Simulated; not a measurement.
**The substitutional impurity Ca_Mg in MgF2 (P4_2/mnm) at charge +1**

One charge state (+1) of a substitutional impurity in MgF2 (P4_2/mnm), run in a cell of 72 host atoms with 1 Mg taken out and 1 Ca put in.

Calculated with an electronic-structure code; plane-wave PAW DFT, PBEsol; relaxation and single points of a defect supercell at fixed charge in a uniform background.

### Step 1. The starting structure

The cell holds 72 atoms: 23 Mg, 48 F and 1 Ca. Its edges and angles: a = 9.279 Å, b = 9.279 Å, c = 9.191 Å, α = 90.0°, β = 90.0°, γ = 90.0°. It derives from MgF2 (space group P4_2/mnm). Nearest the centre at fractional (0.500, 0.500, 0.667): Ca68 at 0.00 Å, F15 at 1.99 Å, F71 at 1.99 Å, F28 at 2.00 Å, F54 at 2.00 Å, F34 at 2.00 Å, F48 at 2.00 Å, Mg62 at 3.06 Å. The cell carries charge +1.

As a file:

```xyz
72
Lattice="9.2787 0.0000 0.0000 0.0000 9.2787 0.0000 0.0000 0.0000 9.1909" Properties=species:S:1:pos:R:3 pbc="T T T"
Mg    2.3197    2.3197    1.5318
Mg    0.0000    0.0000    0.0000
F     3.2315    3.2315    0.0000
F     3.7276    0.9118    1.5318
F     1.4079    1.4079    0.0000
F     0.9118    3.7276    1.5318
Mg    2.3197    2.3197    4.5955
Mg    0.0000    0.0000    3.0636
F     3.2315    3.2315    3.0636
F     3.7276    0.9118    4.5955
F     1.4079    1.4079    3.0636
F     0.9118    3.7276    4.5955
Mg    2.3197    2.3197    7.6591
Mg    0.0000    0.0000    6.1273
F     3.2315    3.2315    6.1273
F     3.7276    0.9118    7.6591
F     1.4079    1.4079    6.1273
F     0.9118    3.7276    7.6591
Mg    2.3197    6.9591    1.5318
Mg    0.0000    4.6394    0.0000
F     3.2315    7.8709    0.0000
F     3.7276    5.5512    1.5318
F     1.4079    6.0472    0.0000
F     0.9118    8.3669    1.5318
Mg    2.3197    6.9591    4.5955
Mg    0.0000    4.6394    3.0636
F     3.2315    7.8709    3.0636
F     3.7276    5.5512    4.5955
F     1.4079    6.0472    3.0636
F     0.9118    8.3669    4.5955
Mg    2.3197    6.9591    7.6591
Mg    0.0000    4.6394    6.1273
F     3.2315    7.8709    6.1273
F     3.7276    5.5512    7.6591
F     1.4079    6.0472    6.1273
F     0.9118    8.3669    7.6591
Mg    6.9591    2.3197    1.5318
Mg    4.6394    0.0000    0.0000
F     7.8709    3.2315    0.0000
F     8.3669    0.9118    1.5318
F     6.0472    1.4079    0.0000
F     5.5512    3.7276    1.5318
Mg    6.9591    2.3197    4.5955
Mg    4.6394    0.0000    3.0636
F     7.8709    3.2315    3.0636
F     8.3669    0.9118    4.5955
F     6.0472    1.4079    3.0636
F     5.5512    3.7276    4.5955
Mg    6.9591    2.3197    7.6591
Mg    4.6394    0.0000    6.1273
F     7.8709    3.2315    6.1273
F     8.3669    0.9118    7.6591
F     6.0472    1.4079    6.1273
F     5.5512    3.7276    7.6591
Mg    6.9591    6.9591    1.5318
Mg    4.6394    4.6394    0.0000
F     7.8709    7.8709    0.0000
F     8.3669    5.5512    1.5318
F     6.0472    6.0472    0.0000
F     5.5512    8.3669    1.5318
Mg    6.9591    6.9591    4.5955
Mg    4.6394    4.6394    3.0636
F     7.8709    7.8709    3.0636
F     8.3669    5.5512    4.5955
F     6.0472    6.0472    3.0636
F     5.5512    8.3669    4.5955
Mg    6.9591    6.9591    7.6591
Ca    4.6394    4.6394    6.1273
F     7.8709    7.8709    6.1273
F     8.3669    5.5512    7.6591
F     6.0472    6.0472    6.1273
F     5.5512    8.3669    7.6591
```

The host's dielectric constants go in as inputs: (2.03, 2.03, 2.06) for the electrons alone, (5.73, 5.73, 4.84) with the ions, from a response run on this crystal (DFPT, PBEsol) at that run's own cell.

The cell's shortest repeat is 9.2 Å.

Spin is on, and the cell's moment is fixed at 1 μB.

### Step 2. Relaxation, PBEsol

Each atom starts 0.05 Å or so off its site in a random direction: a symmetric start keeps its symmetry, and would miss off-centre moves and Jahn–Teller distortions. Forces are taken at one point at (¼, ¼, ¼). The cell holds 1 electron fewer than the neutral one, with a uniform background that keeps it neutral on the whole. The electron count is odd, so at least one spin is unpaired; this run locks the moment at 1 μB.

Contents of qp1_M1.relax/input.yaml:

```yaml
crystal:
  lattice:
    - [4.63936861, 0.0, 0.0]
    - [0.0, 4.63936861, 0.0]
    - [0.0, 0.0, 3.06364118]
  atoms:
    - { symbol: Mg, position: [0.5, 0.5, 0.5] }
    - { symbol: Mg, position: [0.0, 0.0, 0.0] }
    - { symbol: F, position: [0.69653738, 0.69653738, 0.0] }
    - { symbol: F, position: [0.80346262, 0.19653738, 0.5] }
    - { symbol: F, position: [0.30346262, 0.30346262, 0.0] }
    - { symbol: F, position: [0.19653738, 0.80346262, 0.5] }
  supercell: [2, 2, 3]
  defects: [{ substitution: { at: 67, symbol: Ca } }]
total_charge: 1
basis:
  ecutwfc: 420
  xc_grid: 2
hamiltonian:
  xc: pbesol
  pseudopotentials: { kind: paw, paw: { folder: soft_1 }, xc_functional: pbe }
kpoints:
  mp_grid: { grid: [1, 1, 1], shift: [0.25, 0.25, 0.25] }
magnetization:
  spin_polarized: true
  initial_magnetization: 1
  spin_locking: { lock_magnetization: hard }
scf:
  occupations: { method: fixed }
  max_iter: 60
output:
  forces: true
  charged_corrections: { epsilon: [2.03, 2.03, 2.06], static_epsilon: [5.73, 5.73, 4.84] }
relax:
  f_tol: 0.02
  max_steps: 80
  random_displacement: { amplitude: 0.05, seed: 7696 }
checkpoint:
  write: "../qp1_M1.relax.run"
  compress: false
  write_wavefunctions: true
  write_every: 100000
```

The run is started by

```sh
$ dft run input.yaml --threads 4 --pin off --max-ram 7536MiB --backend cpu --events-out ev --progress --plain --runs-dir out
```

Numbers of over 12 decimals in the logs are rounded to 6 here.

The log of the run:

```text
[... repeated set-up lines and file paths are left out, and long positions are rounded to six places ...]
Engine: dft, aarch64-unknown-linux-gnu
Pseudopotentials: kind: paw
Pseudopotential: Mg, paw, valence charge 10, recommended cutoff 420 eV (normal), soft_1/Mg.paw
Pseudopotential: F, paw, valence charge 7, recommended cutoff 420 eV (normal), soft_1/F.paw
Pseudopotential: Ca, paw, valence charge 10, recommended cutoff 420 eV (normal), soft_1/Ca.paw
Functional definition: PBEsol
  exchange = pbesol_x
  correlation = pbesol_c
Crystal: 72 atoms, lattice volume = 791.292 Å³
Basis set: ecut = 420 eV, 15483 PW (Γ), exchange–correlation on 128×128×128 points (8 copies of the dense FFT grid, shifted against one another)
Bands: 360, of which v1, the nominal top of the filled ones, is band 288 counted from 1 (287 counted from 0)
Symmetry: 1 space group operations
k-points: 1
Non-local potential: Mg, projectors of the file, l = 0: 3, l = 1: 2, l = 2: 1
Non-local potential: F, projectors of the file, l = 0: 2, l = 1: 2, l = 2: 1
Non-local potential: Ca, projectors of the file, l = 0: 3, l = 1: 2, l = 2: 2
PAW form: soft (Blöchl's): semilocal exchange-correlation on the pseudo side does not see the compensation charge
PAW frozen core: Mg, regenerated for the run's functional, and the local potential with it (the file was generated under x = pbe(κ = 0.804, μ = 0.219515), c = pbe(β = 0.066725))
PAW frozen core: F, regenerated for the run's functional, and the local potential with it (the file was generated under x = pbe(κ = 0.804, μ = 0.219515), c = pbe(β = 0.066725))
PAW frozen core: Ca, regenerated for the run's functional, and the local potential with it (the file was generated under x = pbe(κ = 0.804, μ = 0.219515), c = pbe(β = 0.066725))
PAW one-centre angular grid: Mg, 110 points (default); XC on 64 Gauss nodes
PAW one-centre angular grid: F, 110 points (default); XC on 64 Gauss nodes
PAW one-centre angular grid: Ca, 110 points (default); XC on 64 Gauss nodes
Initial density: superposition of atomic densities (chi_scale 0.1, normalization cell, long waves kept (reshape's long-wave potential 0.22 eV rms))
Starting moments: Σ|m| = 1 μB on 72 of 72 sites
Initial wavefunctions: pseudopotential atomic-orbital guess
Functional: x = pbesol(κ = 0.804, μ = 0.123457), c = pbesol(β = 0.046)
SCF iter   1: F=—  HF=-84344.261141 eV  |F-HF|=—  |Δ(HF+E_count)|=         —  Δρ=6.19e-2 (↑5.86e-2 ↓6.19e-2)  dr2=8.76e1  dr2_m=1.99e-1  M=1.000 μB ∫|m|=1.054 μB  β_m=0.30  ethr=3.10e-3  ⟨swp⟩=8.0  Hψ=2160  notcnv=0  defer=138
preconditioner: auto → Resta (q_TF=auto, 2.587 Å⁻¹)  ε∞=3.0  [insulator: Δε(μ)=0.183 eV  Ē_g=18.516 eV  n_scr=250 (ndim 8)  ℏωp=26.0 eV  f_vac=0.002  ε∞_Penn≈3.0]
spin=Collinear: Resta preconditioning applied to the charge; magnetization (m = ρ↑ − ρ↓) channel mixes plain (no charge-response kernel on spin).
SCF iter   2: F=—  HF=-84324.023975 eV  |F-HF|=—  |Δ(HF+E_count)|=    2.02e1  Δρ=3.62e-2 (↑3.42e-2 ↓3.62e-2)  dr2=3.36e1  dr2_m=5.99e-2  M=1.000 μB ∫|m|=1.041 μB  β_m=0.49  ethr=3.10e-3  ⟨swp⟩=4.0  Hψ=1325  notcnv=0  defer=140
SCF iter   3: F=—  HF=-84314.992513 eV  |F-HF|=—  |Δ(HF+E_count)|=    9.03e0  Δρ=2.89e-2 (↑1.19e-2 ↓2.89e-2)  dr2=1.14e1  dr2_m=1.02e0  M=1.000 μB ∫|m|=1.130 μB  β_m=0.52  ethr=3.10e-3  ⟨swp⟩=3.5  Hψ=1313  notcnv=0  defer=140
SCF iter   4: F=—  HF=-84314.120124 eV  |F-HF|=—  |Δ(HF+E_count)|=   8.72e-1  Δρ=1.69e-2 (↑8.34e-3 ↓1.69e-2)  dr2=3.82e0  dr2_m=2.38e-1  M=1.000 μB ∫|m|=1.092 μB  β_m=0.48  ethr=1.99e-3  ⟨swp⟩=3.0  Hψ=1166  notcnv=0  defer=141
SCF iter   5: F=—  HF=-84313.417612 eV  |F-HF|=—  |Δ(HF+E_count)|=   7.03e-1  Δρ=1.06e-2 (↑3.47e-3 ↓1.06e-2)  dr2=1.19e0  dr2_m=1.54e-1  M=1.000 μB ∫|m|=1.102 μB  β_m=0.51  ethr=6.64e-4  ⟨swp⟩=2.5  Hψ=1072  notcnv=0  defer=139
SCF iter   6: F=—  HF=-84313.276660 eV  |F-HF|=—  |Δ(HF+E_count)|=   1.41e-1  Δρ=8.10e-3 (↑2.05e-3 ↓8.10e-3)  dr2=6.28e-1  dr2_m=1.06e-1  M=1.000 μB ∫|m|=1.097 μB  β_m=0.50  ethr=2.08e-4  ⟨swp⟩=3.0  Hψ=1266  notcnv=0  defer=141
SCF iter   7: F=—  HF=-84313.216060 eV  |F-HF|=—  |Δ(HF+E_count)|=   6.06e-2  Δρ=4.03e-3 (↑1.17e-3 ↓4.03e-3)  dr2=1.59e-1  dr2_m=3.20e-2  M=1.000 μB ∫|m|=1.091 μB  β_m=0.59  ethr=1.09e-4  ⟨swp⟩=3.0  Hψ=660  notcnv=0  defer=141
SCF iter   8: F=—  HF=-84313.210568 eV  |F-HF|=—  |Δ(HF+E_count)|=   5.49e-3  Δρ=2.59e-3 (↑8.97e-4 ↓2.59e-3)  dr2=7.07e-2  dr2_m=8.41e-3  M=1.000 μB ∫|m|=1.087 μB  β_m=0.51  ethr=2.77e-5  ⟨swp⟩=3.5  Hψ=896  notcnv=0  defer=141
SCF iter   9: F=—  HF=-84313.206705 eV  |F-HF|=—  |Δ(HF+E_count)|=   3.86e-3  Δρ=1.33e-3 (↑3.63e-4 ↓1.33e-3)  dr2=1.65e-2  dr2_m=2.83e-3  M=1.000 μB ∫|m|=1.088 μB  β_m=0.49  ethr=1.23e-5  ⟨swp⟩=3.5  Hψ=907  notcnv=0  defer=141
SCF iter  10: F=—  HF=-84313.205853 eV  |F-HF|=—  |Δ(HF+E_count)|=   8.52e-4  Δρ=3.55e-4 (↑2.29e-4 ↓3.55e-4)  dr2=1.70e-3  dr2_m=1.59e-4  M=1.000 μB ∫|m|=1.087 μB  β_m=0.51  ethr=2.87e-6  ⟨swp⟩=3.0  Hψ=799  notcnv=0  defer=141
SCF iter  11: F=—  HF=-84313.207977 eV  |F-HF|=—  |Δ(HF+E_count)|=   2.12e-3  Δρ=1.70e-4 (↑1.04e-4 ↓1.70e-4)  dr2=4.00e-4  dr2_m=3.14e-5  M=1.000 μB ∫|m|=1.087 μB  β_m=0.52  ethr=2.95e-7  ⟨swp⟩=2.0  Hψ=1041  notcnv=0  defer=141
SCF iter  12: F=—  HF=-84313.208114 eV  |F-HF|=—  |Δ(HF+E_count)|=   1.37e-4  Δρ=1.57e-4 (↑4.63e-5 ↓1.57e-4)  dr2=2.01e-4  dr2_m=3.99e-5  M=1.000 μB ∫|m|=1.087 μB  β_m=0.51  ethr=6.96e-8  ⟨swp⟩=2.0  Hψ=928  notcnv=0  defer=141
SCF iter  13: F=—  HF=-84313.208143 eV  |F-HF|=—  |Δ(HF+E_count)|=   2.94e-5  Δρ=6.76e-5 (↑2.60e-5 ↓6.76e-5)  dr2=4.87e-5  dr2_m=5.99e-6  M=1.000 μB ∫|m|=1.087 μB  β_m=0.49  ethr=3.49e-8  ⟨swp⟩=2.0  Hψ=892  notcnv=0  defer=141
SCF iter  14: F=—  HF=-84313.208152 eV  |F-HF|=—  |Δ(HF+E_count)|=   8.78e-6  Δρ=4.55e-5 (↑1.37e-5 ↓4.55e-5)  dr2=2.06e-5  dr2_m=3.26e-6  M=1.000 μB ∫|m|=1.087 μB  β_m=0.48  ethr=8.47e-9  ⟨swp⟩=2.0  Hψ=915  notcnv=0  defer=141
SCF iter  15: F=—  HF=-84313.208154 eV  |F-HF|=—  |Δ(HF+E_count)|=   1.77e-6  Δρ=2.05e-5 (↑7.77e-6 ↓2.05e-5)  dr2=4.65e-6  dr2_m=5.89e-7  M=1.000 μB ∫|m|=1.087 μB  β_m=0.43  ethr=1.74e-9  ⟨swp⟩=3.0  Hψ=1690  notcnv=0
SCF iter  16: F=—  HF=-84313.208154 eV  |F-HF|=—  |Δ(HF+E_count)|=   6.58e-7  Δρ=1.10e-5 (↑3.76e-6 ↓1.10e-5)  dr2=1.02e-6  dr2_m=2.26e-7  M=1.000 μB ∫|m|=1.087 μB  β_m=0.48  ethr=8.08e-10  ⟨swp⟩=2.5  Hψ=1304  notcnv=0
SCF iter  17: F=-84313.208154 eV  HF=-84313.208154 eV  |F-HF|=1.58e-8  |Δ(HF+E_count)|=   2.38e-7  Δρ=4.89e-6 (↑2.15e-6 ↓4.89e-6)  dr2=2.34e-7  dr2_m=3.52e-8  M=1.000 μB ∫|m|=1.087 μB  ethr=1.77e-10  ⟨swp⟩=2.0  Hψ=1289  notcnv=0
SCF 1 converged in 17 iterations: F = -84313.208154 eV  dr2 = 2.34e-7
  greatest PAW one-centre occupation: 1.000 electrons in one spin orbital (limit 2), on the Mg atom at site 0 (counted from 0), in its partial waves of l = 0
relax step   1: F+E_penalty+E_count = -84313.20815439 eV  Δ(F+E_penalty+E_count) = +0.000e0 eV  max|allowed force component| = 3.038e0 eV/Å  Δτ_max = 0.0000 Å  (17 SCF iters, dr2 threshold 1.00e-5 eV, accepted)
[... the SCF cycles and remarks between the steps are left out from here to the last step ...]
relax step   2: F+E_penalty+E_count = -84314.64181545 eV  Δ(F+E_penalty+E_count) = -1.434e0 eV  max|allowed force component| = 1.289e0 eV/Å  Δτ_max = 0.1162 Å  (9 SCF iters, dr2 threshold 1.00e-4 eV, accepted)
relax step   3: F+E_penalty+E_count = -84315.29129330 eV  Δ(F+E_penalty+E_count) = -6.495e-1 eV  max|allowed force component| = 8.603e-2 eV/Å  Δτ_max = 0.1215 Å  (9 SCF iters, dr2 threshold 1.00e-4 eV, accepted)
relax step   4: F+E_penalty+E_count = -84315.29444099 eV  Δ(F+E_penalty+E_count) = -3.148e-3 eV  max|allowed force component| = 5.395e-3 eV/Å  Δτ_max = 0.0127 Å  (9 SCF iters, dr2 threshold 4.63e-7 eV, accepted)
iter 1 solved again at ethr=1.64e-12 eV; its pass at ethr=3.10e-3 eV (dr2=9.41e-9 eV) is discarded
SCF iter   1: F=—  HF=-84315.294441 eV  |F-HF|=—  |Δ(HF+E_count)|=         —  Δρ=7.50e-7 (↑6.32e-7 ↓7.50e-7)  dr2=9.36e-9  dr2_m=3.61e-10  M=1.000 μB ∫|m|=1.090 μB  β_m=0.30  ethr=1.64e-12  ⟨swp⟩=2.0  Hψ=2179  notcnv=0  defer=136
SCF iter   2: F=-84315.294441 eV  HF=-84315.294441 eV  |F-HF|=6.39e-9  |Δ(HF+E_count)|=   4.35e-9  Δρ=5.03e-7 (↑4.66e-7 ↓5.03e-7)  dr2=5.15e-9  dr2_m=1.19e-10  M=1.000 μB ∫|m|=1.090 μB  ethr=1.63e-12  ⟨swp⟩=2.0  Hψ=1301  notcnv=0
SCF 5 converged in 2 iterations: F = -84315.294441 eV  dr2 = 5.15e-9
relax step   5: F+E_penalty+E_count = -84315.29444099 eV  Δ(F+E_penalty+E_count) = -1.353e-9 eV  max|allowed force component| = 5.403e-3 eV/Å  Δτ_max = 0.0000 Å  (2 SCF iters, accepted)
NSCF: frozen V_eff on 1 k-points
the band table was solved once a step of the walk had ended and its energy, with any forces and stress, was formed, with the checks that follow a solve (3029 applications of the Hamiltonian). They found nothing against the state; [...]
SCF converged after 2 iterations
Magnetization: 1.0000 μB (288.0000 up, 287.0000 down)
Absolute magnetization: 1.0909 μB (∫|ρ↑−ρ↓|, with the PAW one-centre terms)
Spin contamination: 0.0002 ħ² per cell (⟨S²⟩ above its minimum at these occupations)
Per-site moments (μB) at R_I (Å): [(-0.000278795, 0.819953), (-0.000203688, 0.814802), (0.024611, 0.823130), [... 69 left out ...]
Free energy (F): -84315.294441 eV
Harris-Foulkes:  -84315.294441 eV  (|F-HF|=6.39e-9)
Internal energy: -84315.294441 eV  (E = F + TS)
E sigma→0 (E₀):  -84315.294441 eV
Fermi energy:    2.138444 (↑ 2.138444, ↓ 2.015778) eV
--- Per-component energies (eV) ---
  E_band       = -9627.273336
  E_kinetic    = 11424.118517
  E_local      = -65414.066157  (includes V_loc(G=0)·N_el)
  E_nonlocal   = 8783.727641
  E_hartree    = 22897.164469
  E_xc         = -4400.698057
  E_vxc        = -5678.418601  (∫ρ·V_xc dr)
  E_paw        = -17025.435379  (= ΣΔE_a)
  E_vpaw       = -4536.993198  (= ΣTr[D̂ρ^β])
  E_aug_tail   = 0.029256  (compensation charges beyond the density's cutoff)
  E_ewald      = -40583.644606
  E_core_change = 3.509876  (= ΣΔE_core)
  E_smearing   = -0.000000  (= −TS)
  E_closure    = 0.000000  (closes the sum)
  E_deformation_potential = 13.073784  (in the stress; not in F)
  Σ components = -84315.294441   (vs F -84315.294441, Δ=0.00e0)
--- Forces (eV/Å), atoms counted from 1 ---
  atom   1  Mg     0.00184725    -0.00040726    -0.00023284
  atom   2  Mg    -0.00197268    -0.00368244     0.00053863
  [... 12 atoms left out ...]
  atom  15  F      0.00144329     0.00123113    -0.00029394
  [... 12 atoms left out ...]
  atom  28  F      0.00186102    -0.00207496     0.00325996
  [... 5 atoms left out ...]
  atom  34  F      0.00276890    -0.00235979    -0.00289843
  atom  35  F      0.00278512    -0.00095832     0.00001365
  [... 12 atoms left out ...]
  atom  48  F     -0.00166043     0.00203490     0.00211057
  [... 5 atoms left out ...]
  atom  54  F     -0.00244941     0.00208199    -0.00296177
  [... 1 atom left out ...]
  atom  56  Mg     0.00078274    -0.00006820     0.00422419
  [... 5 atoms left out ...]
  atom  62  Mg     0.00017164     0.00013855    -0.00540246
  [... 5 atoms left out ...]
  atom  68  Ca     0.00254049    -0.00215075     0.00015217
  [... 2 atoms left out ...]
  atom  71  F     -0.00237009    -0.00066826     0.00008044
  [... 1 atom left out ...]
  max |Σ_I F_I| component: 6.29e-5 eV/Å
--- Charged-cell corrections in eV (Makov–Payne, q = +1.000 e, ε = [5.730, 5.730, 4.840]) ---
  F (periodic)     = -84315.294441  (uncorrected; the corrections below are reported, never added to it)
  E_corr1          = +0.406973  (monopole, q²α_M/2ε̄L, of the cell on which ε is isotropic)
  F Makov-Payne    = -84314.887468  (F + E_corr1; no measured alignment; for a localised charge, not one spread in a band: unchecked)
  no potential alignment in this run, which stands beside a crystal: run the host's input off dft write-host-input, and read the two finished runs by dft place-levels (neither reads a slab, a wire or a sheet, whose cell leaves a vacuum)
--- Band table (eV) ---
  k-point 0 ↑: bands = ["-68.1032", "-68.1023", "-68.0456", "-68.0450", [... 352 left out ...] "17.8997", "17.9141", "17.9233", "17.9376"]
  k-point 0 ↓: bands = ["-68.1033", "-68.1025", "-68.0459", "-68.0453", [... 352 left out ...] "17.9060", "17.9185", "17.9323", "17.9429"]
--- Relaxed structure (5 steps of the walk, 5 accepted, 0 SCFs on fresh bases) ---
  F+E_penalty+E_count = -84315.29444099 eV   max|allowed force component| = 5.403e-3 eV/Å
  atoms:
    - { symbol: Mg, position: [0.249584, 0.250124, 0.166994] }
    - { symbol: Mg, position: [-0.000601, -5.311742756696012e-5, 0.001234] }
    [... 12 atoms left out ...]
    - { symbol: F, position: [0.335498, 0.335943, 0.666989] }
    [... 12 atoms left out ...]
    - { symbol: F, position: [0.394841, 0.604277, 0.480137] }
    [... 5 atoms left out ...]
    - { symbol: F, position: [0.394979, 0.604443, 0.853858] }
    - { symbol: F, position: [0.154522, 0.649503, 0.667002] }
    [... 12 atoms left out ...]
    - { symbol: F, position: [0.603637, 0.395487, 0.480411] }
    [... 5 atoms left out ...]
    - { symbol: F, position: [0.603831, 0.395677, 0.853617] }
    [... 1 atom left out ...]
    - { symbol: Mg, position: [0.499384, 0.499871, 0.006158] }
    [... 5 atoms left out ...]
    - { symbol: Mg, position: [0.499448, 0.499894, 0.327853] }
    [... 5 atoms left out ...]
    - { symbol: Ca, position: [0.499184, 0.500166, 0.667008] }
    [... 2 atoms left out ...]
    - { symbol: F, position: [0.663401, 0.663851, 0.667016] }
    [... 1 atom left out ...]
```

Elapsed: 3.3 min, on 4 threads of Arm Neoverse V1, shared host; peak memory 3.1 GiB.

The steps of the relaxation:

```csv
step,energy less that of the first step (eV),largest force component (eV/Å)
1,0.0000,3.0376
2,-1.4337,1.2892
3,-2.0831,0.0860
4,-2.0863,0.0054
5,-2.0863,0.0054
```

The atoms that moved most (Å, from the sites as typed, ahead of the random displacement, the mean shift of all atoms taken out):

```
atom      dx      dy      dz  length
 F34  -0.057   0.058   0.186   0.203
 F28  -0.058   0.056  -0.186   0.203
 F54   0.057  -0.056   0.183   0.200
 F48   0.055  -0.057  -0.183   0.200
 F71   0.114   0.113   0.000   0.161
 F15  -0.113  -0.114   0.000   0.160
Mg67   0.048   0.047   0.016   0.069
Mg61   0.048   0.047  -0.016   0.069
```

The largest force component ends at 0.0054 eV/Å, within the tolerance of 0.02 eV/Å. The energy fell by 2.09 eV, counted from the randomly displaced start.

Neighbours of Ca68 at the end:

```csv
atom,distance (Å)
F71,2.151
F15,2.151
F34,2.196
F28,2.196
F48,2.196
F54,2.196
Mg56,3.117
Mg62,3.117
```

(Part 1 of 2 ends here.)

[Logs are printed without paths, hosts, clocks, repeated set-up lines and the standing remarks that a program may print on its own settings, such as how far it seeks lower states.]

[Hosts, paths, dates, database ids (printed as entryN), source tags and the programs' standing remarks are cut or masked in the printed files.]

[A defect's name tells the site on which it was built; relaxed atoms can leave that site.]

[For some hosts the program warned that the k-mesh of the response run may be too coarse for force constants and the static dielectric constant; such warnings are not shown here.]
